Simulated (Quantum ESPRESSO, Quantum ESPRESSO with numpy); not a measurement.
# MgS (Niningerite) under uniaxial strain along [110], part 3 of 3

How do the gap, the valleys and the masses of MgS (Niningerite) change under stress along [110]? The cell was relaxed beforehand at this level; its volume lies 4.3 % under that of the starting entry.

Quantum ESPRESSO 7.5; DFT LDA, scalar-relativistic, plane waves, GBRV ultrasoft pseudopotentials.

So far, gap (eV): step 4 (band edges, strain +0 %) 2.65; step 10 (strain -0.01) 2.60; step 12 (strain 0.01) 2.54; step 14 (strain -0.015) 2.57; step 16 (strain 0.015) 2.49.

## Step 18: Band edges, strain -2 %

bands.in reads:

```
 &control
  verbosity = 'high'
    calculation='bands',
    prefix='x',
    outdir='./tmp',
    pseudo_dir='./pseudo',
 /
 &system
  nbnd = 16
    ibrav=0,
    nat=2,
    ntyp=2,
    ecutwfc=45.0,
    ecutrho=270.0,
    occupations='smearing',
    smearing='gaussian',
    degauss=0.001,
 /
 &electrons
  diago_full_acc = .true.
  diago_thr_init = 1.0d-9
    conv_thr=1.0d-10,
    mixing_beta=0.7,
    electron_maxstep=100,
 /
ATOMIC_SPECIES
 Mg     24.3050  Mg.upf
 S      32.0600  S.upf
CELL_PARAMETERS angstrom
    -0.032157305    2.544962857    2.573960147
     2.544962857   -0.032157305    2.573960147
     2.512805552    2.512805552    0.000000000
ATOMIC_POSITIONS crystal
 Mg     0.000000000   0.000000000   0.000000000
 S      0.500000000   0.500000000   0.500000000
K_POINTS crystal
 159
   0.000000000  0.500000000  0.500000000 1
  -0.000204720  0.516201737  0.515997017 1
   0.016201737  0.499795280  0.515997017 1
   0.016386339  0.516386339  0.500000000 1
   0.011311599  0.511311599  0.522623198 1
  -0.011601117  0.511601117  0.500000000 1
   0.011442133  0.523043250  0.511311599 1
  -0.011731650  0.499869466  0.511311599 1
      [... 151 more points cut here ...]
```

Started as:

```console
$ OMP_NUM_THREADS=1 mpirun -n 4 pw.x -nk 4 -in bands.in > bands.out
```

The log of the run:

```text
[banner, memory and clock lines left out]
Program PWSCF v.7.5

     Atomic positions and unit cell read from directory:
     ./tmp/x.save/

     Message from routine setup:
     using ibrav=0 with symmetry is DISCOURAGED, use correct ibrav instead

     G-vector sticks info

     bravais-lattice index     =            0
     lattice parameter (alat)  =       6.8405  a.u.
     unit-cell volume          =     224.9686 (a.u.)^3
     number of atoms/cell      =            2
     number of atomic types    =            2
     number of electrons       =        16.00
[...]
k = 0.7343 0.0090-0.0000 (  1148 PWs)   bands (ev):

   -67.2215 -34.6640 -34.6591 -34.6566  -4.3852   2.1612   4.7876   4.8895
[...]
k = 0.7113 0.0320-0.0000 (  1150 PWs)   bands (ev):

[...]
k = 0.7113 0.0090 0.0230 (  1150 PWs)   bands (ev):

[...]
[... levels at further points cut ...]
          k = 0.0100-0.0100-0.0100 (  1167 PWs)   bands (ev):

   -67.2221 -34.6566 -34.6559 -34.6523  -6.2919   6.5298   6.7049   6.7919
    10.6058  14.2588  14.3732  14.7092  16.8111  16.9799  19.1632  19.9104

     XML data file, pseudopotentials, collected wavefunctions
```

It took 18 s on 4 MPI ranks of Arm Neoverse N1, shared host; peak memory 0.21 GiB.

Principal masses from central differences at 0.008 and 0.03 1/Å; none where several bands meet, where no mass tensor could be fitted or where the gap at the point is too small for a parabola; 0.04 and 0.08 1/Å away from Γ, extrapolated to zero step, since the plane-wave count jumps with k. Band extrema:

```tsv
band	point	k1	k2	k3	valleys in the zone	degeneracy	E - E_VBM (eV)	direct gap there (eV)	m1 (m_e)	m2 (m_e)	m3 (m_e)	DOS mass of one valley (m_e)	conductivity mass (m_e)	non-parabolicity (1/eV)
conduction	X	0	0.5	0.5	2	1	2.539	4.447	0.286	0.287	0.525	0.351	0.338	-
conduction	X	0.5	0.5	0	1	1	2.574	4.303	0.231	0.36	0.546	0.357	0.336	-
valence	Γ	0	0	0	1	1	0	3.796	0.196	0.941	7.51	1.11	0.477	-
```

The gap is 2.539 eV, -108 meV against the first member of the series.

## Step 19: Cell, strain +2 %

The cell differs from the one that the last finished run ended in (a 3.620 → 3.633 Å, b 3.620 → 3.633 Å, c 3.554 → 3.699 Å, α 60.6 → 59.4°, β 60.6 → 59.4°, γ 60.5 → 59.6°).

scf.in reads:

```
 &control
    calculation='scf',
    prefix='x',
    outdir='./tmp',
    pseudo_dir='./pseudo',
    tprnfor=.true.,
    tstress=.true.,
 /
 &system
    ibrav=0,
    nat=2,
    ntyp=2,
    ecutwfc=45.0,
    ecutrho=270.0,
    occupations='smearing',
    smearing='gaussian',
    degauss=0.001,
 /
 &electrons
    conv_thr=1.0d-10,
    mixing_beta=0.7,
    electron_maxstep=100,
 /
ATOMIC_SPECIES
 Mg     24.3050  Mg.upf
 S      32.0600  S.upf
CELL_PARAMETERS angstrom
     0.031293640    2.584075404    2.553496656
     2.584075404    0.031293640    2.553496656
     2.615369044    2.615369044    0.000000000
ATOMIC_POSITIONS crystal
 Mg     0.000000000   0.000000000   0.000000000
 S      0.500000000   0.500000000   0.500000000
K_POINTS automatic
 6 6 6 0 0 0
```

Started as:

```console
$ OMP_NUM_THREADS=1 mpirun -n 4 pw.x -nk 4 -in scf.in > scf.out
```

The log of the run:

```text
[banner, memory and clock lines left out]
Program PWSCF v.7.5

     Message from routine setup:
     using ibrav=0 with symmetry is DISCOURAGED, use correct ibrav instead

     G-vector sticks info

     bravais-lattice index     =            0
     lattice parameter (alat)  =       6.8654  a.u.
     unit-cell volume          =     230.0957 (a.u.)^3
     number of atoms/cell      =            2
     number of atomic types    =            2
[...]
Total force =     0.000000     Total SCF correction =     0.000000

     Computing stress (Cartesian axis) and pressure

          total   stress  (Ry/bohr**3)                   (kbar)     P=       -8.83
  -0.00009020  -0.00009106   0.00000000          -13.27      -13.40        0.00
  -0.00009106  -0.00009020   0.00000000          -13.40      -13.27        0.00
   0.00000000  -0.00000000   0.00000030            0.00       -0.00        0.04

     XML data file, charge density, pseudopotentials, collected wavefunctions
[key lines of the parts left out:]
!    total energy              =    -149.37546776 Ry
the Fermi energy is     7.5961 ev
convergence has been achieved in   8 iterations
```

The job ended after 7.2 s (4 MPI ranks; peak memory 0.21 GiB).

With a free strain of -0.44 % and -0.41 %, built into this cell, the stress on the free axes is gone.

## Step 20: Band edges, strain +2 %

bands.in reads:

```
 &control
  verbosity = 'high'
    calculation='bands',
    prefix='x',
    outdir='./tmp',
    pseudo_dir='./pseudo',
 /
 &system
  nbnd = 16
    ibrav=0,
    nat=2,
    ntyp=2,
    ecutwfc=45.0,
    ecutrho=270.0,
    occupations='smearing',
    smearing='gaussian',
    degauss=0.001,
 /
 &electrons
  diago_full_acc = .true.
  diago_thr_init = 1.0d-9
    conv_thr=1.0d-10,
    mixing_beta=0.7,
    electron_maxstep=100,
 /
ATOMIC_SPECIES
 Mg     24.3050  Mg.upf
 S      32.0600  S.upf
CELL_PARAMETERS angstrom
     0.031293640    2.584075404    2.553496656
     2.584075404    0.031293640    2.553496656
     2.615369044    2.615369044    0.000000000
ATOMIC_POSITIONS crystal
 Mg     0.000000000   0.000000000   0.000000000
 S      0.500000000   0.500000000   0.500000000
K_POINTS crystal
 159
   0.000000000  0.500000000  0.500000000 1
   0.000199221  0.516450735  0.516649956 1
   0.016450735  0.500199221  0.516649956 1
   0.016256065  0.516256065  0.500000000 1
   0.011773297  0.511773297  0.523546594 1
  -0.011491555  0.511491555  0.500000000 1
   0.011635644  0.523127200  0.511773297 1
  -0.011353903  0.500137653  0.511773297 1
      [... 151 more points cut here ...]
```

Started as:

```console
$ OMP_NUM_THREADS=1 mpirun -n 4 pw.x -nk 4 -in bands.in > bands.out
```

The log of the run:

```text
[banner, memory and clock lines left out]
Program PWSCF v.7.5

     Atomic positions and unit cell read from directory:
     ./tmp/x.save/

     Message from routine setup:
     using ibrav=0 with symmetry is DISCOURAGED, use correct ibrav instead

     G-vector sticks info

     bravais-lattice index     =            0
     lattice parameter (alat)  =       6.8654  a.u.
     unit-cell volume          =     230.0957 (a.u.)^3
     number of atoms/cell      =            2
     number of atomic types    =            2
     number of electrons       =        16.00
[...]
k = 0.7262-0.0085 0.0000 (  1168 PWs)   bands (ev):

   -67.5309 -34.9719 -34.9650 -34.9648  -4.6306   2.0030   4.6069   4.7099
[...]
k = 0.7031 0.0146 0.0000 (  1168 PWs)   bands (ev):

[...]
k = 0.7031-0.0085 0.0231 (  1170 PWs)   bands (ev):

[...]
[... levels at further points cut ...]
          k = 0.0100-0.0100-0.0100 (  1193 PWs)   bands (ev):

   -67.5315 -34.9657 -34.9618 -34.9614  -6.4250   6.3197   6.3664   6.5312
    10.1523  13.9505  14.2834  14.3503  16.5263  16.6818  18.8553  19.4927

     XML data file, pseudopotentials, collected wavefunctions
```

Wall time 18 s (4 MPI ranks); peak memory 0.21 GiB; 73 s of CPU time.

Principal masses from central differences at 0.008 and 0.03 1/Å; none where several bands meet, where no mass tensor could be fitted or where the gap at the point is too small for a parabola; 0.04 and 0.08 1/Å away from Γ, extrapolated to zero step, since the plane-wave count jumps with k. Band extrema:

```tsv
band	point	k1	k2	k3	valleys in the zone	degeneracy	E - E_VBM (eV)	direct gap there (eV)	m1 (m_e)	m2 (m_e)	m3 (m_e)	DOS mass of one valley (m_e)	conductivity mass (m_e)	non-parabolicity (1/eV)
conduction	X	0	0.5	0.5	2	1	2.517	4.355	0.282	0.283	0.534	0.349	0.335	-
conduction	X	0.5	0.5	0	1	1	2.427	4.212	0.244	0.353	0.516	0.354	0.338	-
valence	Γ	0	0	0	1	1	0	3.593	0.195	0.916	6.18	1.03	0.47	-
```

The gap is 2.427 eV, -220 meV against the first member of the series.

## Step 21: The series

This step: DFT LDA, scalar-relativistic, plane waves, GBRV ultrasoft pseudopotentials (Quantum ESPRESSO with numpy post-processing).

Strain along 110 imposed, the two axes across it free; first free axis [1-10], second 001. Series, by row:

```tsv
imposed strain	strain of the first free axis	strain of the second free axis	pressure (GPa)	volume (Å³/atom)	gap (eV)	VBM	CBM	electron conductivity mass (m_e)	hole conductivity mass (m_e)	next valence level below the top (eV)	next conduction valley above the bottom (eV)
-0.02	0.00508	0.00385	1	16.67	2.539	Γ	X (0,0.5,0.5)	0.338	0.477	0.0813	0.0347
-0.015	0.00375	0.00294	0.74	16.72	2.568	Γ	X (0,0.5,0.5)	0.337	0.477	0.0581	0.0323
-0.01	0.00247	0.002	0.49	16.76	2.595	Γ	X (0,0.5,0.5)	0.337	-	0.0368	0.0257
-0.005	0.00123	0.00104	0.24	16.81	2.622	Γ	X (0,0.5,0.5)	0.337	-	0.0175	0.0149
0	0	0	0.01	16.86	2.648	Γ	X (0,0.5,0.5)	0.336	0.9	-	-
0.005	-0.00113	-9.50e-4	-0.23	16.91	2.596	Γ	X (0.5,0.5,0)	0.337	-	0.0422	0.0179
0.01	-0.00226	-0.00199	-0.45	16.95	2.542	Γ	X (0.5,0.5,0)	0.337	0.474	0.0848	0.0392
0.015	-0.00335	-0.00304	-0.67	17	2.485	Γ	X (0.5,0.5,0)	0.338	0.472	-	0.0633
0.02	-0.00441	-0.00413	-0.88	17.05	2.427	Γ	X (0.5,0.5,0)	0.338	0.47	-	0.09
```

## Step 22: Outcome

```yaml
strain_minus_2: gap 2.539 eV, electron conductivity mass 0.338 mₑ
strain_minus_1p5: gap 2.568 eV, electron conductivity mass 0.337 mₑ
strain_minus_1: gap 2.595 eV, electron conductivity mass 0.337 mₑ
strain_minus_0p5: gap 2.622 eV, electron conductivity mass 0.337 mₑ
strain_plus_0: gap 2.648 eV, electron conductivity mass 0.336 mₑ
strain_plus_0p5: gap 2.596 eV, electron conductivity mass 0.337 mₑ
strain_plus_1: gap 2.542 eV, electron conductivity mass 0.337 mₑ
strain_plus_1p5: gap 2.485 eV, electron conductivity mass 0.338 mₑ
strain_plus_2: gap 2.427 eV, electron conductivity mass 0.338 mₑ
```

Under compression the gap changes by -54 meV for each per cent of compression (line through 5 points, worst residual 1 meV). Under tension the gap changes by -110 meV for each per cent of tension (line through 5 points, worst residual 2 meV). At small strain [1-10] responds with -0.24 times the imposed strain, and [001] with -0.20 times. The strain splits the valence top: the next level lies 37 meV below it at -1 % and 85 meV below it at +1 %. Without spin–orbit coupling, spacings that are not well above its splitting, and the hole masses, are not those of the real crystal. The structure type is kept, and no dislocations or phase changes relieve the strain. Valleys keep the names that they have in the unstrained crystal. The electron mass in the table averages three directions; which valleys are lowest decides the masses in and across the plane. Masses in the series are curvatures where the edge is a single band and thermal averages where it is degenerate or crowded, so they are not all alike in kind. Semilocal functionals usually give gaps that are too small, and light masses that are too light along with them. Principal masses come from a fit over all directions and scatter against single directions by up to about 15 % where the bands are not parabolic.

[Launcher and loader lines and one remark on files are left out of these logs.]

[Logs are printed without paths, hosts, clocks, repeated set-up lines and the standing remarks that a program may print on its own settings, such as how far it seeks lower states.]

[Hosts, paths, dates, database ids (printed as entryN), source tags and the programs' standing remarks are cut or masked in the printed files.]
